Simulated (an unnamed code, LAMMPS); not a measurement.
# Glassy 57SiO2-27Al2O3-16BaO (mol %) (149 atoms) in motion

Aim: follow glassy 57SiO2-27Al2O3-16BaO (mol %) (149 atoms) for a short time with forces from DFT, then look at structure and electrons in the last frame.

Main program and level: unnamed code; Kohn-Sham DFT, PBEsol, PAW (set soft_2), plane waves.

### 1. The structure

The cell holds 149 atoms: 25 Si, 24 Al, 7 Ba and 93 O. Its edges and angles: a = 12.007 Å, b = 12.007 Å, c = 12.007 Å, α = 90.0°, β = 90.0°, γ = 90.0°. 149 atoms (25 Si, 24 Al, 7 Ba, 93 O) placed at random at 3.64 g/cm³, melted at 4000 K for 10 ps at fixed volume with the Morse and Coulomb pair potential with partial charges (Pedone, Malavasi, Menziani, Cormack and Segre, J. Phys. Chem. B 110, 11780 (2006)). Quenched from 4000 K to 300 K at 25 K/ps and fixed volume, held 5 ps.

What the set-up can't give: The quench rate of 25 K/ps is orders of magnitude faster than experiment, which tends to freeze in extra defects. The starting topology of bonds comes from the classical model. Sampling is at Γ alone, for a cell whose shortest periodic width is 12 Å. The levels lack spin–orbit coupling, which is large for the heavy elements here.

### 2. The classical run that made the cell

A classical potential supplies the starting structure, since it reaches far longer times than DFT.

This step: classical MD, Morse and Coulomb pair potential with partial charges (Pedone, Malavasi, Menziani, Cormack and Segre, J. Phys. Chem. B 110, 11780 (2006)) (LAMMPS 22 Jul 2025 - Update 4).

The input, in.lmp:

```
# melt-quench of Si25Al24Ba7O93
units metal
atom_style charge
boundary p p p
region box block 0 12.0072 0 12.0072 0 12.0072
create_box 4 box
mass 1 28.0850   # Si
mass 2 26.9815   # Al
mass 3 137.3270   # Ba
mass 4 15.9990   # O
create_atoms 1 random 25 254758 NULL overlap 1.5 maxtry 2000
create_atoms 2 random 24 254765 NULL overlap 1.5 maxtry 2000
create_atoms 3 random 7 254772 NULL overlap 1.5 maxtry 2000
create_atoms 4 random 93 254779 NULL overlap 1.5 maxtry 2000
pair_style hybrid/overlay pedone 5.5 coul/long 8.0
pair_coeff * * coul/long
pair_coeff 1 4 pedone 0.340554 2.006700 2.100000 1   # Si-O
pair_coeff 2 4 pedone 0.361581 1.900442 2.164818 0.9   # Al-O
pair_coeff 3 4 pedone 0.065011 1.547596 3.393410 5   # Ba-O
pair_coeff 4 4 pedone 0.042395 1.379316 3.618701 22   # O-O
set type 1 charge 2.4
set type 2 charge 1.8
set type 3 charge 1.2
set type 4 charge -1.2
kspace_style pppm 1.0e-4
neigh_modify delay 0 every 1 check yes
thermo_style custom step time temp pe press density
thermo_modify norm yes
timestep 0.002
thermo 100
min_style cg
minimize 1e-4 1e-4 200 2000
reset_timestep 0
velocity all create 4000 254759 mom yes dist gaussian
# [... 11 lines left out ...]
fix md all nvt temp 4000 300 0.2
run 74000 post no
unfix md
thermo 1250
fix md all nvt temp 300 300 0.2
run 2500 post no
unfix md
write_dump all custom glass.dump id type xs ys zs modify sort id
```

On the command line:

```console
$ lmp -in in.lmp -log none -nocite
```

Numbers of over 12 decimals in the logs are rounded to 6 here.

Log:

```text
LAMMPS (22 Jul 2025 - Update 4)
Created orthogonal box = (0 0 0) to (12.0072 12.0072 12.0072)
Created 25 atoms
Created 24 atoms
Created 7 atoms
Created 93 atoms
PPPM initialization ...
  G vector (1/distance) = 0.39376572
  grid = 15 15 15
  estimated relative force accuracy = 3.521981e-05
   Step          Time           Temp          PotEng         Press         Density
         0   0              0              1.8281007      1154051.5      3.6440058
        97   0.194          0             -14.831966      63278.955      3.6440058
97 steps with 149 atoms
Minimization stats:
  Stopping criterion = energy tolerance
  Energy initial, next-to-last, final =
       1.8281007309202   -14.830632126953  -14.8319663807948
  Force two-norm initial, final = 469.69972 2.5789985
  Iterations, force evaluations = 97 108
   Step          Time           Temp          PotEng         Press         Density
         0   0              4000          -14.831966      110493.98      3.6440058
       500   1              1905.4722     -14.678595      63698.705      3.6440058
      1000   2              1958.5193     -14.667206      100367.63      3.6440058
1000 steps with 149 atoms
   Step          Time           Temp          PotEng         Press         Density
      1000   2              1958.5193     -14.667206      100367.63      3.6440058
      1666   3.332          3906.0468     -14.256065      142934.71      3.6440058
      2499   4.998          4162.0256     -14.438606      88299.789      3.6440058
      3332   6.664          4515.0099     -14.40867       117716.01      3.6440058
      4165   8.33           3581.3691     -14.423882      111965.07      3.6440058
      4998   9.996          3667.9183     -14.352394      132476.74      3.6440058
      5831   11.662         4444.2103     -14.435911      106012.47      3.6440058
[... 1 line left out ...]
5000 steps with 149 atoms
   Step          Time           Temp          PotEng         Press         Density
[... 11 lines left out ...]
     80000   160            338.50366     -15.016916      12128.642      3.6440058
74000 steps with 149 atoms
   Step          Time           Temp          PotEng         Press         Density
     80000   160            338.50366     -15.016916      12128.642      3.6440058
     81250   162.5          307.02818     -15.018262     -3267.4272      3.6440058
     82500   165            302.52281     -15.020411      8637.3753      3.6440058
2500 steps with 149 atoms
```

### 3. Dynamics at 600 K

A Nosé–Hoover thermostat steers the temperature while disturbing the dynamics little. The time step is 1.0 fs.

The input, input.yaml:

```yaml
crystal:
  lattice:
    - [12.0072, 0.0, 0.0]
    - [0.0, 12.0072, 0.0]
    - [0.0, 0.0, 12.0072]
  atoms:
    - { symbol: Si, position: [0.04882, 0.80666, 0.22624] }
    - { symbol: Si, position: [0.26195, 0.82256, 0.97553] }
    - { symbol: Si, position: [0.18472, 0.24004, 0.98944] }
    - { symbol: Si, position: [0.00648, 0.24399, 0.59896] }
    - { symbol: Si, position: [0.44299, 0.63779, 0.47737] }
    - { symbol: Si, position: [0.7457, 0.20818, 0.56818] }
    - { symbol: Si, position: [0.52083, 0.53539, 0.70311] }
    - { symbol: Si, position: [0.63372, 0.19282, 0.08613] }
    - { symbol: Si, position: [0.18587, 0.48154, 0.04716] }
    - { symbol: Si, position: [0.31019, 0.34351, 0.50274] }
    - { symbol: Si, position: [0.07826, 0.83196, 0.64194] }
    - { symbol: Si, position: [0.7008, 0.80686, 0.0263] }
    - { symbol: Si, position: [0.37141, 0.96176, 0.28953] }
    - { symbol: Si, position: [0.12197, 0.06804, 0.7469] }
    - { symbol: Si, position: [0.77353, 0.17199, 0.84957] }
    - { symbol: Si, position: [0.10763, 0.25531, 0.34839] }
    - { symbol: Si, position: [0.01768, 0.76367, 0.96897] }
    - { symbol: Si, position: [0.17845, 0.01882, 0.12328] }
    - { symbol: Si, position: [0.72612, 0.29812, 0.31431] }
    - { symbol: Si, position: [0.68166, 0.86853, 0.77832] }
    - { symbol: Si, position: [0.6156, 0.95695, 0.208] }
    - { symbol: Si, position: [0.53872, 0.02064, 0.63068] }
    - { symbol: Si, position: [0.69937, 0.46757, 0.93509] }
    - { symbol: Si, position: [0.94962, 0.55792, 0.50695] }
    - { symbol: Si, position: [0.93878, 0.00393, 0.92371] }
    - { symbol: Al, position: [0.72062, 0.6909, 0.66232] }
    - { symbol: Al, position: [0.16132, 0.45759, 0.67855] }
    - { symbol: Al, position: [0.70723, 0.55933, 0.44495] }
    - { symbol: Al, position: [0.42406, 0.28425, 0.9448] }
    - { symbol: Al, position: [0.98087, 0.35772, 0.80736] }
    - { symbol: Al, position: [0.54746, 0.49641, 0.12773] }
    - { symbol: Al, position: [0.33703, 0.49458, 0.83723] }
    [... 111 atom lines left out ...]
    - { symbol: O, position: [0.60054, 0.06814, 0.11655] }
    - { symbol: O, position: [0.54227, 0.2555, 0.34651] }
    - { symbol: O, position: [0.0491, 0.26571, 0.47206] }
    - { symbol: O, position: [0.87448, 0.25878, 0.59784] }
    - { symbol: O, position: [0.13209, 0.74784, 0.3119] }
    - { symbol: O, position: [0.46012, 0.22637, 0.80206] }
kpoints:
  mp_grid: { grid: [1, 1, 1] }
hamiltonian:
  xc: pbesol
scf:
  occupations: { method: fixed }
output:
  forces: true
md:
  timestep: 1.0
  n_steps: 102
  ensemble: nvt_nose_hoover
  temperature: 600
  initial_velocities: maxwell_boltzmann
  seed: 3201
```

On the command line:

```console
$ dft run input.yaml --threads 4 --pin off --max-ram 8192MiB --backend cpu --events-out ev --progress --plain --runs-dir out
```

Log:

```text
Warning: md: disabling space-group detection — thermal motion breaks the input geometry's symmetry, so no spatial operation reduces the k-mesh or symmetrises the density; time reversal is kept, so that k and −k are solved as one point where they differ and the mesh holds both, and exact exchange and, on two spinor components, a DFT+U term hold to it where the run has them: [...]
Engine: dft, aarch64-unknown-linux-gnu
Pseudopotentials: kind: paw
Pseudopotential: Si, paw, valence charge 4, recommended cutoff 420 eV (normal), Si.paw
Pseudopotential: Al, paw, valence charge 3, recommended cutoff 420 eV (normal), Al.paw
Pseudopotential: Ba, paw, valence charge 10, recommended cutoff 420 eV (normal), Ba.paw
Pseudopotential: O, paw, valence charge 6, recommended cutoff 420 eV (normal), O.paw
[... 3 lines on functional and potentials left out ...]
Crystal: 149 atoms, lattice volume = 1731.112 Å³
Basis set: ecut = 420 eV, 33833 PW (Γ), exchange–correlation on 162×162×162 points (8 copies of the dense FFT grid, shifted against one another)
Bands: 549, of which v1, the nominal top of the filled ones, is band 400 counted from 1 (399 counted from 0)
Symmetry: 1 space group operations
k-points: 1
[... 13 lines on functional and potentials left out ...]
Initial density: superposition of atomic densities (neutral atoms: chi_scale 0, normalization atom), corrected by the library's trained network
Initial wavefunctions: pseudopotential atomic-orbital guess
Functional: x = pbesol(κ = 0.804, μ = 0.123457), c = pbesol(β = 0.046)
SCF iter   1: F=—  HF=-121499.284784 eV  |F-HF|=—  |Δ(HF+E_count)|=         —  Δρ=1.31e-2  dr2=2.34e0  ethr=1.77e-3  ⟨swp⟩=7.0  Hψ=1899  notcnv=0  defer=147
preconditioner: auto → Resta (q_TF=auto, 2.399 Å⁻¹)  ε∞=3.6  [insulator: Δε(μ)=3.357 eV  Ē_g=15.576 eV  n_scr=436 (ndim 8)  ℏωp=25.0 eV  f_vac=0.031  ε∞_Penn≈3.6]
SCF iter   2: F=—  HF=-121498.627949 eV  |F-HF|=—  |Δ(HF+E_count)|=   6.57e-1  Δρ=2.15e-3  dr2=4.54e-2  ethr=2.93e-4  ⟨swp⟩=2.0  Hψ=838  notcnv=0  defer=147
SCF iter   3: F=—  HF=-121498.629088 eV  |F-HF|=—  |Δ(HF+E_count)|=   1.14e-3  Δρ=1.03e-3  dr2=1.54e-2  ethr=5.68e-6  ⟨swp⟩=2.0  Hψ=721  notcnv=0  defer=124
automatic band count: iteration 3 solves 526 bands in place of 549: the levels show a gap, and the empty bands left out lie too high to hold charge; the band table lists the bands solved (type scf.n_extra_bands for more)
SCF iter   4: F=—  HF=-121498.632071 eV  |F-HF|=—  |Δ(HF+E_count)|=   2.98e-3  Δρ=7.76e-4  dr2=8.49e-3  ethr=1.93e-6  ⟨swp⟩=2.0  Hψ=722  notcnv=0  defer=124
SCF iter   5: F=—  HF=-121498.630804 eV  |F-HF|=—  |Δ(HF+E_count)|=   1.27e-3  Δρ=1.34e-4  dr2=3.42e-4  ethr=1.06e-6  ⟨swp⟩=2.0  Hψ=721  notcnv=0  defer=124
SCF iter   6: F=—  HF=-121498.630883 eV  |F-HF|=—  |Δ(HF+E_count)|=   7.90e-5  Δρ=5.91e-5  dr2=5.13e-5  ethr=4.28e-8  ⟨swp⟩=2.0  Hψ=797  notcnv=0  defer=124
SCF iter   7: F=—  HF=-121498.634992 eV  |F-HF|=—  |Δ(HF+E_count)|=   4.11e-3  Δρ=1.39e-5  dr2=2.99e-6  ethr=6.41e-9  ⟨swp⟩=3.0  Hψ=920  notcnv=0  defer=124
SCF iter   8: F=—  HF=-121498.634994 eV  |F-HF|=—  |Δ(HF+E_count)|=   1.96e-6  Δρ=5.27e-6  dr2=4.54e-7  ethr=3.74e-10  ⟨swp⟩=2.0  Hψ=709  notcnv=0  defer=124
SCF iter   9: F=—  HF=-121498.634994 eV  |F-HF|=—  |Δ(HF+E_count)|=   2.85e-7  Δρ=3.07e-6  dr2=1.33e-7  ethr=1.25e-11  ⟨swp⟩=5.0  Hψ=1641  notcnv=0
SCF iter  10: F=-121498.634994 eV  HF=-121498.634994 eV  |F-HF|=6.69e-9  |Δ(HF+E_count)|=   1.18e-8  Δρ=7.16e-7  dr2=9.35e-9  ethr=1.25e-11  ⟨swp⟩=4.0  Hψ=1625  notcnv=0
SCF 1 converged in 10 iterations: F = -121498.634994 eV  dr2 = 9.35e-9
  greatest PAW one-centre occupation: 0.955 electrons in one spin orbital (limit 2), on the Ba atom at site 52 (counted from 0), in its partial waves of l = 0
md step     0: t =     0.00 fs  T =   600.0 K  F+E_penalty+E_count = -121498.63499422 eV  E_kin = 11.478288 eV  conserved = -121487.15670632 eV  (10 SCF iters)
[... from here on, the SCF cycles and remarks between the steps are left out ...]
md step     1: t =     1.00 fs  T =   610.4 K  F+E_penalty+E_count = -121498.83528216 eV  E_kin = 11.677323 eV  conserved = -121487.15795438 eV  (8 SCF iters)
md step     2: t =     2.00 fs  T =   622.2 K  F+E_penalty+E_count = -121499.06362578 eV  E_kin = 11.903863 eV  conserved = -121487.15971070 eV  (8 SCF iters)
md step     3: t =     3.00 fs  T =   634.1 K  F+E_penalty+E_count = -121499.29207798 eV  E_kin = 12.130275 eV  conserved = -121487.16161409 eV  (9 SCF iters)
md step     4: t =     4.00 fs  T =   644.4 K  F+E_penalty+E_count = -121499.49037965 eV  E_kin = 12.326735 eV  conserved = -121487.16317759 eV  (8 SCF iters)
md step     5: t =     5.00 fs  T =   651.8 K  F+E_penalty+E_count = -121499.63336198 eV  E_kin = 12.468467 eV  conserved = -121487.16396518 eV  (4 SCF iters)
md step     6: t =     6.00 fs  T =   655.6 K  F+E_penalty+E_count = -121499.70748929 eV  E_kin = 12.542119 eV  conserved = -121487.16375872 eV  (4 SCF iters)
md step     7: t =     7.00 fs  T =   656.0 K  F+E_penalty+E_count = -121499.71406784 eV  E_kin = 12.548895 eV  conserved = -121487.16264629 eV  (4 SCF iters)
md step     8: t =     8.00 fs  T =   653.6 K  F+E_penalty+E_count = -121499.66801360 eV  E_kin = 12.503366 eV  conserved = -121487.16097533 eV  (4 SCF iters)
md step     9: t =     9.00 fs  T =   649.7 K  F+E_penalty+E_count = -121499.59275454 eV  E_kin = 12.428499 eV  conserved = -121487.15921933 eV  (3 SCF iters)
md step    10: t =    10.00 fs  T =   645.5 K  F+E_penalty+E_count = -121499.51306771 eV  E_kin = 12.348627 eV  conserved = -121487.15784328 eV  (8 SCF iters)
md step    11: t =    11.00 fs  T =   642.0 K  F+E_penalty+E_count = -121499.44810682 eV  E_kin = 12.282611 eV  conserved = -121487.15715737 eV  (4 SCF iters)
md step    12: t =    12.00 fs  T =   639.8 K  F+E_penalty+E_count = -121499.40658557 eV  E_kin = 12.239089 eV  conserved = -121487.15725108 eV  (4 SCF iters)
md step    13: t =    13.00 fs  T =   638.5 K  F+E_penalty+E_count = -121499.38528340 eV  E_kin = 12.214977 eV  conserved = -121487.15799352 eV  (4 SCF iters)
md step    14: t =    14.00 fs  T =   637.6 K  F+E_penalty+E_count = -121499.37101909 eV  E_kin = 12.197402 eV  conserved = -121487.15908027 eV  (3 SCF iters)
md step    15: t =    15.00 fs  T =   636.1 K  F+E_penalty+E_count = -121499.34521980 eV  E_kin = 12.168164 eV  conserved = -121487.16014396 eV  (4 SCF iters)
md step    16: t =    16.00 fs  T =   633.0 K  F+E_penalty+E_count = -121499.28951272 eV  E_kin = 12.109227 eV  conserved = -121487.16085923 eV  (4 SCF iters)
md step    17: t =    17.00 fs  T =   627.7 K  F+E_penalty+E_count = -121499.19067002 eV  E_kin = 12.007577 eV  conserved = -121487.16103272 eV  (3 SCF iters)
md step    18: t =    18.00 fs  T =   619.9 K  F+E_penalty+E_count = -121499.04371695 eV  E_kin = 11.858317 eV  conserved = -121487.16062024 eV  (3 SCF iters)
md step    19: t =    19.00 fs  T =   609.8 K  F+E_penalty+E_count = -121498.85280010 eV  E_kin = 11.665562 eV  conserved = -121487.15969517 eV  (4 SCF iters)
md step    20: t =    20.00 fs  T =   598.1 K  F+E_penalty+E_count = -121498.63007958 eV  E_kin = 11.441353 eV  conserved = -121487.15842895 eV  (8 SCF iters)
md step    21: t =    21.00 fs  T =   585.6 K  F+E_penalty+E_count = -121498.39327777 eV  E_kin = 11.203256 eV  conserved = -121487.15702535 eV  (4 SCF iters)
md step    22: t =    22.00 fs  T =   573.5 K  F+E_penalty+E_count = -121498.16257049 eV  E_kin = 10.971299 eV  conserved = -121487.15568015 eV  (4 SCF iters)
md step    23: t =    23.00 fs  T =   562.7 K  F+E_penalty+E_count = -121497.95747797 eV  E_kin = 10.764868 eV  conserved = -121487.15456559 eV  (4 SCF iters)
[...]
md step    95: t =    95.00 fs  T =   603.8 K  F+E_penalty+E_count = -121499.16855134 eV  E_kin = 11.550319 eV  conserved = -121487.15827877 eV  (3 SCF iters)
md step    96: t =    96.00 fs  T =   588.8 K  F+E_penalty+E_count = -121498.89291878 eV  E_kin = 11.264425 eV  conserved = -121487.15694955 eV  (4 SCF iters)
md step    97: t =    97.00 fs  T =   575.5 K  F+E_penalty+E_count = -121498.64922700 eV  E_kin = 11.010509 eV  conserved = -121487.15579156 eV  (4 SCF iters)
md step    98: t =    98.00 fs  T =   565.0 K  F+E_penalty+E_count = -121498.45722449 eV  E_kin = 10.808168 eV  conserved = -121487.15496438 eV  (3 SCF iters)
md step    99: t =    99.00 fs  T =   557.8 K  F+E_penalty+E_count = -121498.33109925 eV  E_kin = 10.671434 eV  conserved = -121487.15460134 eV  (4 SCF iters)
md step   100: t =   100.00 fs  T =   554.4 K  F+E_penalty+E_count = -121498.27740709 eV  E_kin = 10.606745 eV  conserved = -121487.15477530 eV  (8 SCF iters)
md step   101: t =   101.00 fs  T =   554.7 K  F+E_penalty+E_count = -121498.29400725 eV  E_kin = 10.611926 eV  conserved = -121487.15545839 eV  (4 SCF iters)
md step   102: t =   102.00 fs  T =   558.1 K  F+E_penalty+E_count = -121498.37052055 eV  E_kin = 10.676668 eV  conserved = -121487.15651629 eV  (8 SCF iters)
SCF converged after 8 iterations
Free energy (F): -121498.370521 eV
Harris-Foulkes:  -121498.370521 eV  (|F-HF|=1.89e-10)
Internal energy: -121498.370521 eV  (E = F + TS)
E sigma→0 (E₀):  -121498.370521 eV
Fermi energy:    6.149343 eV
--- Per-component energies (eV) ---
  E_band       = -1315.712047
  E_kinetic    = 19441.849410
  E_local      = -41074.504020  (includes V_loc(G=0)·N_el)
  E_nonlocal   = 5733.006188
  E_hartree    = 15013.072934
  E_xc         = -10350.845012
  E_vxc        = -11641.248142  (∫ρ·V_xc dr)
  E_paw        = -73601.426918  (= ΣΔE_a)
  E_vpaw       = -3801.192611  (= ΣTr[D̂ρ^β])
  E_aug_tail   = 0.234170  (compensation charges beyond the density's cutoff)
  E_ewald      = -36665.347433
  E_core_change = 5.590160  (= ΣΔE_core)
  E_smearing   = -0.000000  (= −TS)
  E_closure    = 0.000000  (closes the sum)
  Σ components = -121498.370521   (vs F -121498.370521, Δ=0.00e0)
--- Forces (eV/Å), atoms counted from 1 ---
  atom   1  Si     3.49992165    -1.33535294    -2.29364205
  atom   2  Si    -2.11017161     0.78791416     2.26548249
  atom   3  Si     0.34301807     2.82340401    -0.66698574
  atom   4  Si    -2.97019084    -1.84672706    -3.33587063
  atom   5  Si    -1.55822095    -2.70726255    -0.45152485
  atom   6  Si     2.45975469    -1.49353125    -2.51841164
  atom   7  Si     1.12337016    -2.78927708     1.43656922
  atom   8  Si     0.21431708    -0.27542139    -0.08076039
  atom   9  Si    -2.50356882    -0.67596865    -0.85950031
  atom  10  Si     0.59187486    -0.46775277    -2.01725152
  atom  11  Si     1.03015909     1.89141446    -1.15718553
  atom  12  Si    -1.41233882     2.32962221     1.70856035
  atom  13  Si    -2.66745846     1.48877660     1.49615525
  atom  14  Si    -3.69112228    -2.17849356    -1.21479169
[...]
atom 148  O      0.25200298     0.50942143     0.57922028
  atom 149  O     -1.69931330     0.35646905     1.02039969
  max |Σ_I F_I| component: 1.59e-4 eV/Å
--- MD trajectory: 102 steps, t = 0.0 → 102.0 fs ---
  final state: T = 558.1 K   F+E_penalty+E_count = -121498.37052055 eV   E_kin = 10.676668 eV
  conserved energy: peak-to-peak 1.271e-2 eV (8.533e-5 eV/atom) over 102.0 fs
```

Elapsed: 27 min, on 4 threads of Arm Neoverse V2, shared host; peak memory 2.6 GiB; 1.7 h of CPU time.

The program notes that it switched symmetry off.

Rows from the run:

```csv
time (fs),T (K),potential (meV/atom),conserved (meV/atom)
0.0,600,0.0,0.00
7.0,656,-7.2,-0.04
14.0,638,-4.9,-0.02
20.0,598,0.0,-0.01
27.0,546,6.7,0.02
34.0,608,-1.3,-0.01
41.0,657,-7.8,-0.03
48.0,624,-3.6,0.02
54.0,679,-10.9,-0.03
61.0,650,-7.5,-0.02
68.0,596,-0.9,-0.01
75.0,605,-2.4,-0.02
82.0,603,-2.5,0.01
88.0,663,-10.6,-0.04
95.0,604,-3.6,-0.01
102.0,558,1.8,0.00
```

Mean square displacement from the first frame to the last: Si 0.079 Å², Al 0.098 Å², Ba 0.044 Å², O 0.10 Å².

The mean square displacement by time lag:

```csv
time lag (fs),Al (Å²),Ba (Å²),O (Å²),Si (Å²)
1.0,5.9e-5,7.1e-6,9.7e-5,5.7e-5
5.0,0.00144,1.8e-4,0.00238,0.00140
7.0,0.00277,3.5e-4,0.00454,0.00266
11.0,0.00650,8.4e-4,0.0104,0.00599
15.0,0.0113,0.00155,0.0175,0.00979
19.0,0.0166,0.00246,0.0249,0.0134
21.0,0.0193,0.00299,0.0284,0.0150
26.0,0.0261,0.00450,0.0365,0.0185
30.0,0.0312,0.00591,0.0423,0.0207
32.0,0.0337,0.00668,0.0451,0.0218
36.0,0.0386,0.00834,0.0504,0.0239
40.0,0.0433,0.0101,0.0557,0.0260
44.0,0.0481,0.0121,0.0610,0.0282
46.0,0.0504,0.0131,0.0635,0.0294
51.0,0.0564,0.0158,0.0694,0.0326
```

Over the second half of 102 fs the temperature averages 622 K, falling from about 666 to 598 K (means over the first and last quarter of that half). The conserved energy stays within 0.085 meV/atom, peak to peak. From first frame to last O has the largest mean square displacement, 0.10 Å² at the end; the farthest move is 0.83 Å. The count of bonds goes from 279 in the first frame to 285 in the last, by one set of cutoffs: 4 pairs passed out of them and 10 came within. The run spans 0.10 ps, too short for its means to be equilibrium values.

(Continued in part 2 of 2.)

[Logs are printed without paths, hosts, clocks, repeated set-up lines and the standing remarks that a program may print on its own settings, such as how far it seeks lower states.]

[Hosts, paths, dates, database ids (printed as entryN), source tags and the programs' standing remarks are cut or masked in the printed files.]
